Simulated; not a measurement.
**Charge state −2 of V_Cd in CdS (P6_3mc)**

Aim: the structure, spin and electronic states of V_Cd in CdS (P6_3mc) with charge −2. The model is a cell of 72 host atoms with 1 Cd taken out.

Method: plane-wave PAW DFT, r2SCAN; relaxation and single points of a defect supercell at fixed charge in a uniform background.

## 1. Set-up

The cell holds 71 atoms: 35 Cd and 36 S. Its edges and angles: a = 12.492 Å, b = 12.492 Å, c = 13.535 Å, α = 90.0°, β = 90.0°, γ = 120.0°. It derives from CdS (space group P6_3mc). Nearest the centre at fractional (0.444, 0.556, 0.500): S11 at 2.54 Å, S42 at 2.54 Å, S35 at 2.54 Å, S39 at 2.55 Å, Cd40 at 4.15 Å, Cd9 at 4.15 Å, Cd13 at 4.15 Å, Cd44 at 4.15 Å. The cell carries charge −2.

As a file:

```xyz
71
Lattice="12.4917 0.0000 0.0000 -6.2458 10.8181 0.0000 0.0000 0.0000 13.5350" Properties=species:S:1:pos:R:3 pbc="T T T"
Cd    2.0819    1.2020    3.3845
Cd    0.0000    2.4040    0.0007
S     2.0819    1.2020    5.9344
S     0.0000    2.4040    2.5506
Cd    2.0819    1.2020   10.1520
Cd    0.0000    2.4040    6.7682
S     2.0819    1.2020   12.7019
S     0.0000    2.4040    9.3181
Cd    0.0000    4.8080    3.3845
Cd   -2.0819    6.0101    0.0007
S     0.0000    4.8080    5.9344
S    -2.0819    6.0101    2.5506
Cd    0.0000    4.8080   10.1520
Cd   -2.0819    6.0101    6.7682
S     0.0000    4.8080   12.7019
S    -2.0819    6.0101    9.3181
Cd   -2.0819    8.4141    3.3845
Cd   -4.1639    9.6161    0.0007
S    -2.0819    8.4141    5.9344
S    -4.1639    9.6161    2.5506
Cd   -2.0819    8.4141   10.1520
Cd   -4.1639    9.6161    6.7682
S    -2.0819    8.4141   12.7019
S    -4.1639    9.6161    9.3181
Cd    6.2458    1.2020    3.3845
Cd    4.1639    2.4040    0.0007
S     6.2458    1.2020    5.9344
S     4.1639    2.4040    2.5506
Cd    6.2458    1.2020   10.1520
Cd    4.1639    2.4040    6.7682
S     6.2458    1.2020   12.7019
S     4.1639    2.4040    9.3181
Cd    4.1639    4.8080    3.3845
Cd    2.0819    6.0101    0.0007
S     4.1639    4.8080    5.9344
S     2.0819    6.0101    2.5506
Cd    4.1639    4.8080   10.1520
S     4.1639    4.8080   12.7019
S     2.0819    6.0101    9.3181
Cd    2.0819    8.4141    3.3845
Cd    0.0000    9.6161    0.0007
S     2.0819    8.4141    5.9344
S     0.0000    9.6161    2.5506
Cd    2.0819    8.4141   10.1520
Cd    0.0000    9.6161    6.7682
S     2.0819    8.4141   12.7019
S     0.0000    9.6161    9.3181
Cd   10.4097    1.2020    3.3845
Cd    8.3278    2.4040    0.0007
S    10.4097    1.2020    5.9344
S     8.3278    2.4040    2.5506
Cd   10.4097    1.2020   10.1520
Cd    8.3278    2.4040    6.7682
S    10.4097    1.2020   12.7019
S     8.3278    2.4040    9.3181
Cd    8.3278    4.8080    3.3845
Cd    6.2458    6.0101    0.0007
S     8.3278    4.8080    5.9344
S     6.2458    6.0101    2.5506
Cd    8.3278    4.8080   10.1520
Cd    6.2458    6.0101    6.7682
S     8.3278    4.8080   12.7019
S     6.2458    6.0101    9.3181
Cd    6.2458    8.4141    3.3845
Cd    4.1639    9.6161    0.0007
S     6.2458    8.4141    5.9344
S     4.1639    9.6161    2.5506
Cd    6.2458    8.4141   10.1520
Cd    4.1639    9.6161    6.7682
S     6.2458    8.4141   12.7019
S     4.1639    9.6161    9.3181
```

Screening for the image-charge correction: ε∞ = (6.29, 6.29, 6.38), ε0 = (9.82, 9.82, 10.49), computed on the host (DFPT, PBEsol, on the r2SCAN cell), and a cell off the functional's own equilibrium shifts the ionic part.

The cell's shortest repeat is 12.5 Å.

## 2. Relaxing the atoms, r2SCAN

Random displacements of about 0.05 Å break the site symmetry at the start, so that the relaxation can reach a distorted minimum if there is one. Forces are taken at one point at (¼, ¼, ¼). The cell holds 2 electrons more than the neutral one, with a uniform background that keeps it neutral on the whole.

qm2.relax/input.yaml

```yaml
crystal:
  lattice:
    - [4.16389211, -3.0e-08, 0.0]
    - [-2.08194603, 3.60603636, 0.0]
    - [0.0, 0.0, 6.76750658]
  atoms:
    - { symbol: Cd, position: [0.66666667, 0.33333333, 0.50010523] }
    - { symbol: Cd, position: [0.33333333, 0.66666667, 0.00010523] }
    - { symbol: S, position: [0.66666667, 0.33333333, 0.87689477] }
    - { symbol: S, position: [0.33333333, 0.66666667, 0.37689477] }
  supercell: [3, 3, 2]
  defects: [{ vacancy: 37 }]
total_charge: -2
basis:
  ecutwfc: 500
  xc_grid: 2
hamiltonian:
  xc: r2scan
  pseudopotentials: { kind: paw, paw: { folder: soft_1 } }
kpoints:
  mp_grid: { grid: [1, 1, 1], shift: [0.25, 0.25, 0.25] }
scf:
  occupations: { method: fixed }
  max_iter: 80
output:
  forces: true
  charged_corrections: { epsilon: [6.29, 6.29, 6.38], static_epsilon: [9.82, 9.82, 10.49] }
relax:
  f_tol: 0.02
  max_steps: 80
  random_displacement: { amplitude: 0.05, seed: 6028 }
checkpoint:
  write: "../qm2.relax.run"
  compress: false
  write_wavefunctions: true
  write_every: 100000
```

Run with:

```sh
dft run input.yaml --threads 6 --pin off --max-ram 37683MiB --backend cuda --events-out ev --progress --plain --runs-dir out
```

Numbers of over 12 decimals in the logs are rounded to 6 here.

The program printed:

```text
[... repeated set-up lines and file paths are left out, and long positions are rounded to six places ...]
Engine: dft, x86_64-unknown-linux-gnu
Pseudopotentials: kind: paw
Pseudopotential: Cd, paw, valence charge 20, recommended cutoff 500 eV (meta_gga), soft_1/Cd.paw
Pseudopotential: S, paw, valence charge 6, recommended cutoff 500 eV (meta_gga), soft_1/S.paw
Functional definition: r2SCAN
  parameter k0 = 0.174
  parameter k1 = 0.065
  parameter a1 = 4.9479
  exchange = r2scan_x(k0 = k0, k1 = k1, a1 = a1)
  correlation = r2scan_c
device memory: the entry about to start is reckoned to put 8.4 GiB on a device that reports 39.6 GiB free
GPU FFT provider: cuFFT
GPU libraries: cuBLAS 13.8.2, cuFFT 12.4.0, cuSOLVER 12.3.4
Crystal: 71 atoms, lattice volume = 1829.072 Å³
Basis set: ecut = 500 eV, 46549 PW (Γ), exchange–correlation on 192×192×200 points (8 copies of the dense FFT grid, shifted against one another)
Bands: 551, of which v1, the nominal top of the filled ones, is band 459 counted from 1 (458 counted from 0)
Symmetry: 1 space group operations
k-points: 1
Non-local potential: Cd, projectors of the file, l = 0: 3, l = 1: 2, l = 2: 2, l = 3: 1
Non-local potential: S, projectors of the file, l = 0: 2, l = 1: 2, l = 2: 1
PAW form: soft (Blöchl's): semilocal exchange-correlation on the pseudo side does not see the compensation charge
PAW frozen core: Cd, regenerated for the run's functional (the file was generated under x = pbe(κ = 0.804, μ = 0.219515), c = pbe(β = 0.066725))
PAW frozen core: S, regenerated for the run's functional (the file was generated under x = pbe(κ = 0.804, μ = 0.219515), c = pbe(β = 0.066725))
PAW one-centre angular grid: Cd, 590 points (default); XC on 160 Gauss nodes
PAW one-centre angular grid: S, 302 points (default); XC on 160 Gauss nodes
Initial density: superposition of atomic densities (chi_scale 0.1, normalization cell, long waves kept (reshape's long-wave potential 0.18 eV rms))
Initial wavefunctions: pseudopotential atomic-orbital guess
GPU buffer pool allocated for 921600 grid points (all kernels)
GPU transforms: local potential and band sums: pruned to the plane-wave sphere, on 96×96×100
Functional: x = r2scan, c = r2scan; τ floored in thin density (d = 2e-4 eV/Å³)
iter 1 solved again at ethr=1.33e-3 eV; its pass at ethr=3.10e-3 eV (dr2=1.22e1 eV) is discarded
SCF iter   1: F=—  HF=-322037.647234 eV  |F-HF|=—  |Δ(HF+E_count)|=         —  Δρ=2.72e-2  dr2=1.22e1  dr2_τ=7.32e-1  ethr=1.33e-3  ⟨swp⟩=1.0  Hψ=2193  notcnv=0  defer=88
preconditioner: auto → Resta (q_TF=auto, 2.432 Å⁻¹)  ε∞=4.3  [insulator: Δε(μ)=2.671 eV  Ē_g=12.030 eV  n_scr=442 (ndim 8)  ℏωp=21.9 eV  f_vac=0.086  ε∞_Penn≈4.3]
SCF iter   2: F=—  HF=-322038.082306 eV  |F-HF|=—  |Δ(HF+E_count)|=   4.35e-1  Δρ=1.55e-2  dr2=3.71e0  dr2_τ=2.37e-1  ethr=1.33e-3  ⟨swp⟩=2.0  Hψ=753  notcnv=0  defer=89
SCF iter   3: F=—  HF=-322038.745480 eV  |F-HF|=—  |Δ(HF+E_count)|=   6.63e-1  Δρ=3.67e-3  dr2=2.30e-1  dr2_τ=9.85e-3  ethr=4.04e-4  ⟨swp⟩=2.0  Hψ=692  notcnv=0  defer=90
SCF iter   4: F=—  HF=-322038.770113 eV  |F-HF|=—  |Δ(HF+E_count)|=   2.46e-2  Δρ=9.02e-4  dr2=1.62e-2  dr2_τ=1.24e-3  ethr=2.50e-5  ⟨swp⟩=3.0  Hψ=861  notcnv=0  defer=90
SCF iter   5: F=—  HF=-322038.784346 eV  |F-HF|=—  |Δ(HF+E_count)|=   1.42e-2  Δρ=3.10e-4  dr2=2.49e-3  dr2_τ=1.16e-4  ethr=1.76e-6  ⟨swp⟩=2.0  Hψ=752  notcnv=0  defer=90
SCF iter   6: F=—  HF=-322038.792757 eV  |F-HF|=—  |Δ(HF+E_count)|=   8.41e-3  Δρ=7.60e-5  dr2=1.84e-4  dr2_τ=1.02e-5  ethr=2.72e-7  ⟨swp⟩=2.0  Hψ=838  notcnv=0  defer=90
SCF iter   7: F=—  HF=-322038.792818 eV  |F-HF|=—  |Δ(HF+E_count)|=   6.07e-5  Δρ=2.47e-5  dr2=1.96e-5  dr2_τ=1.72e-6  ethr=2.00e-8  ⟨swp⟩=2.0  Hψ=750  notcnv=0  defer=90
SCF iter   8: F=-322038.792823 eV  HF=-322038.792823 eV  |F-HF|=4.37e-7  |Δ(HF+E_count)|=   5.05e-6  Δρ=6.86e-6  dr2=1.49e-6  dr2_τ=6.40e-8  ethr=1.09e-9  ⟨swp⟩=4.0  Hψ=1648  notcnv=0
SCF 1 converged in 8 iterations: F = -322038.792823 eV  dr2 = 1.49e-6
  greatest PAW one-centre occupation: 1.002 electrons in one spin orbital (limit 2), on the Cd atom at site 13 (counted from 0), in its partial waves of l = 0
relax step   1: F+E_penalty+E_count = -322038.79282324 eV  Δ(F+E_penalty+E_count) = +0.000e0 eV  max|allowed force component| = 9.424e-1 eV/Å  Δτ_max = 0.0000 Å  (8 SCF iters, dr2 threshold 1.00e-5 eV, accepted)
[... the SCF cycles and remarks between the steps are left out from here to the last step ...]
relax step   2: F+E_penalty+E_count = -322039.80211179 eV  Δ(F+E_penalty+E_count) = -1.009e0 eV  max|allowed force component| = 3.840e-1 eV/Å  Δτ_max = 0.1937 Å  (7 SCF iters, dr2 threshold 5.55e-5 eV, accepted)
relax step   3: F+E_penalty+E_count = -322039.87373332 eV  Δ(F+E_penalty+E_count) = -7.162e-2 eV  max|allowed force component| = 7.271e-2 eV/Å  Δτ_max = 0.0786 Å  (6 SCF iters, dr2 threshold 9.21e-6 eV, accepted)
relax step   4: F+E_penalty+E_count = -322039.87968242 eV  Δ(F+E_penalty+E_count) = -5.949e-3 eV  max|allowed force component| = 4.530e-2 eV/Å  Δτ_max = 0.0410 Å  (8 SCF iters, accepted)
SCF iter   1: F=—  HF=-322039.771166 eV  |F-HF|=—  |Δ(HF+E_count)|=         —  Δρ=6.13e-4  dr2=4.01e-3  dr2_τ=1.52e-1  ethr=4.45e-6  ⟨swp⟩=5.0  Hψ=1368  notcnv=0  defer=90
SCF iter   2: F=—  HF=-322039.856856 eV  |F-HF|=—  |Δ(HF+E_count)|=   8.57e-2  Δρ=2.68e-4  dr2=7.02e-4  dr2_τ=1.13e-4  ethr=4.37e-7  ⟨swp⟩=3.0  Hψ=1179  notcnv=0  defer=90
SCF iter   3: F=—  HF=-322039.856811 eV  |F-HF|=—  |Δ(HF+E_count)|=   4.51e-5  Δρ=1.64e-4  dr2=2.97e-4  dr2_τ=2.67e-5  ethr=7.65e-8  ⟨swp⟩=2.0  Hψ=900  notcnv=0  defer=90
SCF iter   4: F=—  HF=-322039.858694 eV  |F-HF|=—  |Δ(HF+E_count)|=   1.88e-3  Δρ=2.07e-5  dr2=1.03e-5  dr2_τ=4.10e-7  ethr=3.24e-8  ⟨swp⟩=2.0  Hψ=912  notcnv=0  defer=88
SCF iter   5: F=—  HF=-322039.881901 eV  |F-HF|=—  |Δ(HF+E_count)|=   2.32e-2  Δρ=7.15e-6  dr2=1.09e-6  dr2_τ=3.60e-8  ethr=1.13e-9  ⟨swp⟩=2.0  Hψ=827  notcnv=0  defer=88
SCF iter   6: F=—  HF=-322039.881901 eV  |F-HF|=—  |Δ(HF+E_count)|=   2.99e-7  Δρ=3.19e-6  dr2=1.76e-7  dr2_τ=9.43e-9  ethr=1.19e-10  ⟨swp⟩=2.0  Hψ=902  notcnv=0  defer=88
SCF iter   7: F=-322039.881901 eV  HF=-322039.881901 eV  |F-HF|=2.79e-9  |Δ(HF+E_count)|=   1.33e-8  Δρ=7.53e-7  dr2=1.56e-8  dr2_τ=4.15e-10  ethr=1.09e-11  ⟨swp⟩=4.0  Hψ=1747  notcnv=0
SCF 5 converged in 7 iterations: F = -322039.881901 eV  dr2 = 1.56e-8
relax step   5: F+E_penalty+E_count = -322039.88190079 eV  Δ(F+E_penalty+E_count) = -2.218e-3 eV  max|allowed force component| = 5.434e-3 eV/Å  Δτ_max = 0.0159 Å  (7 SCF iters, accepted)
NSCF: frozen V_eff on 1 k-points
the band table was solved once a step of the walk had ended and its energy, with any forces and stress, was formed, with the checks that follow a solve (2777 applications of the Hamiltonian). They found nothing against the state; [...]
iter 1 solved again at ethr=1.70e-12 eV; its pass at ethr=3.10e-3 eV (dr2=1.56e-8 eV) is discarded
SCF iter   1: F=—  HF=-322039.881901 eV  |F-HF|=—  |Δ(HF+E_count)|=         —  Δρ=7.51e-7  dr2=1.56e-8  dr2_τ=4.14e-10  ethr=1.70e-12  ⟨swp⟩=2.0  Hψ=1989  notcnv=0
SCF iter   2: F=-322039.881901 eV  HF=-322039.881901 eV  |F-HF|=2.50e-9  |Δ(HF+E_count)|=   3.14e-9  Δρ=4.52e-7  dr2=6.67e-9  dr2_τ=9.58e-11  ethr=1.70e-12  ⟨swp⟩=3.0  Hψ=1072  notcnv=0
SCF 6 converged in 2 iterations: F = -322039.881901 eV  dr2 = 6.67e-9
NSCF: frozen V_eff on 1 k-points
the band table was solved once a step of the walk had ended and its energy, with any forces and stress, was formed, with the checks that follow a solve (1966 applications of the Hamiltonian). They found nothing against the state; [...]
SCF converged after 2 iterations
Free energy (F): -322039.881901 eV
Harris-Foulkes:  -322039.881901 eV  (|F-HF|=2.50e-9)
Internal energy: -322039.881901 eV  (E = F + TS)
E sigma→0 (E₀):  -322039.881901 eV
Fermi energy:    6.210559 eV
--- Per-component energies (eV) ---
  E_band       = -19132.723511
  E_kinetic    = 19215.834665
  E_local      = -145141.738378  (includes V_loc(G=0)·N_el)
  E_nonlocal   = 5492.660953
  E_hartree    = 66036.876162
  E_xc         = -8229.934391
  E_vxc        = -10797.744091  (∫ρ·V_xc dr)
  E_paw        = -166482.380875  (= ΣΔE_a)
  E_vpaw       = -20648.951000  (= ΣTr[D̂ρ^β])
  E_aug_tail   = 0.000414  (compensation charges beyond the density's cutoff)
  E_vtau       = 673.463382  (kinetic-family band-sum trace: ∫τ·v_τ [+ j·A + Jᵃ·Aᵃ] dr)
  E_ewald      = -92907.482084
  E_core_change = -23.718368  (= ΣΔE_core)
  E_smearing   = -0.000000  (= −TS)
  E_closure    = 0.000000  (closes the sum)
  E_deformation_potential = -24.518269  (in the stress; not in F)
  Σ components = -322039.881901   (vs F -322039.881901, Δ=0.00e0)
--- Forces (eV/Å), atoms counted from 1 ---
  atom   1  Cd    -0.00166655    -0.00164062     0.00040706
  atom   2  Cd    -0.00086176     0.00053808    -0.00113493
  [... 6 atoms left out ...]
  atom   9  Cd    -0.00099819    -0.00093963     0.00042442
  [... 1 atom left out ...]
  atom  11  S     -0.00023338    -0.00247468    -0.00156658
  [... 1 atom left out ...]
  atom  13  Cd     0.00194927    -0.00010590    -0.00009837
  [... 19 atoms left out ...]
  atom  33  Cd     0.00348938    -0.00297789    -0.00323539
  [... 1 atom left out ...]
  atom  35  S     -0.00107987    -0.00092444     0.00212169
  [... 1 atom left out ...]
  atom  37  Cd    -0.00135016     0.00033905     0.00227535
  [... 1 atom left out ...]
  atom  39  S     -0.00023511    -0.00155545     0.00111510
  atom  40  Cd    -0.00007995     0.00085490    -0.00101421
  [... 1 atom left out ...]
  atom  42  S      0.00075416     0.00471532     0.00022403
  [... 1 atom left out ...]
  atom  44  Cd     0.00048841     0.00070257     0.00105335
  [... 27 atoms left out ...]
  max |Σ_I F_I| component: 9.00e-3 eV/Å
--- Charged-cell corrections in eV (Makov–Payne, q = -2.000 e, ε = [9.820, 9.820, 10.490]) ---
  F (periodic)     = -322039.881901  (uncorrected; the corrections below are reported, never added to it)
  E_corr1          = +0.667777  (monopole, q²α_M/2ε̄L, of the cell on which ε is isotropic)
  F Makov-Payne    = -322039.214124  (F + E_corr1; no measured alignment; for a localised charge, not one spread in a band: unchecked)
  no potential alignment in this run, which stands beside a crystal: run the host's input off dft write-host-input, and read the two finished runs by dft place-levels (neither reads a slab, a wire or a sheet, whose cell leaves a vacuum)
--- Band table (eV) ---
  k-point 0: bands = ["-98.1481", "-98.1465", "-98.1060", "-98.1058", [... 543 left out ...] "13.5134", "13.5500", "13.5612", "13.5887"]
--- Relaxed structure (5 steps of the walk, 5 accepted, 0 SCFs on fresh bases) ---
  F+E_penalty+E_count = -322039.88190079 eV   max|allowed force component| = 5.434e-3 eV/Å
  atoms:
    - { symbol: Cd, position: [0.223792, 0.112463, 0.252038] }
    - { symbol: Cd, position: [0.112015, 0.224673, 0.000625] }
    [... 6 atoms left out ...]
    - { symbol: Cd, position: [0.226308, 0.446332, 0.259526] }
    [... 1 atom left out ...]
    - { symbol: S, position: [0.237180, 0.453380, 0.442518] }
    [... 1 atom left out ...]
    - { symbol: Cd, position: [0.232983, 0.449689, 0.745805] }
    [... 19 atoms left out ...]
    - { symbol: Cd, position: [0.555500, 0.445770, 0.259065] }
    [... 1 atom left out ...]
    - { symbol: S, position: [0.550067, 0.451266, 0.441983] }
    [... 1 atom left out ...]
    - { symbol: Cd, position: [0.551677, 0.449465, 0.745666] }
    [... 1 atom left out ...]
    - { symbol: S, position: [0.445287, 0.555817, 0.678743] }
    - { symbol: Cd, position: [0.554812, 0.774874, 0.259545] }
    [... 1 atom left out ...]
    - { symbol: S, position: [0.547614, 0.764009, 0.442518] }
    [... 1 atom left out ...]
    - { symbol: Cd, position: [0.551414, 0.768166, 0.745664] }
    [... 27 atoms left out ...]
```

Run time: 21 s. Hardware: 1 × NVIDIA H100 80GB HBM3 with 6 threads of AMD EPYC 7R13 (Zen 3), shared host; peak memory 3 GiB; 28 s of CPU time.

Relaxation path:

```csv
step,energy less that of the first step (eV),largest force component (eV/Å)
1,0.0000,0.9424
2,-1.0093,0.3840
3,-1.0809,0.0727
4,-1.0869,0.0453
5,-1.0891,0.0054
```

The atoms that moved most (Å, from the sites as typed, ahead of the random displacement, the mean shift of all atoms taken out):

```csv
atom,dx,dy,dz,length
S42,-0.016,-0.156,0.055,0.166
S11,0.128,0.090,0.055,0.166
S35,-0.114,0.067,0.048,0.141
Cd69,-0.117,-0.061,-0.046,0.139
Cd6,-0.007,0.130,-0.047,0.138
Cd40,0.006,-0.038,0.129,0.134
Cd9,0.036,0.014,0.128,0.134
S39,0.006,-0.004,-0.131,0.131
```

The largest force component ends at 0.0054 eV/Å, within the tolerance of 0.02 eV/Å. The energy fell by 1.09 eV, counted from the randomly displaced start.

The atoms nearest to the centre after the run:

```csv
atom,distance (Å)
S11,2.374
S42,2.386
S35,2.403
S39,2.419
Cd9,4.021
Cd40,4.028
Cd13,4.037
Cd44,4.042
Cd33,4.043
Cd37,4.047
Cd6,4.049
Cd30,4.058
Cd69,4.061
Cd14,4.065
Cd61,4.068
Cd45,4.077
```

(Part 1 of 2 ends here.)

[Logs are printed without paths, hosts, clocks, repeated set-up lines and the standing remarks that a program may print on its own settings, such as how far it seeks lower states.]

[Hosts, paths, dates, database ids (printed as entryN), source tags and the programs' standing remarks are cut or masked in the printed files.]

[A defect's name tells the site on which it was built; relaxed atoms can leave that site.]

[For some hosts the program warned that the k-mesh of the response run may be too coarse for force constants and the static dielectric constant; such warnings are not shown here.]
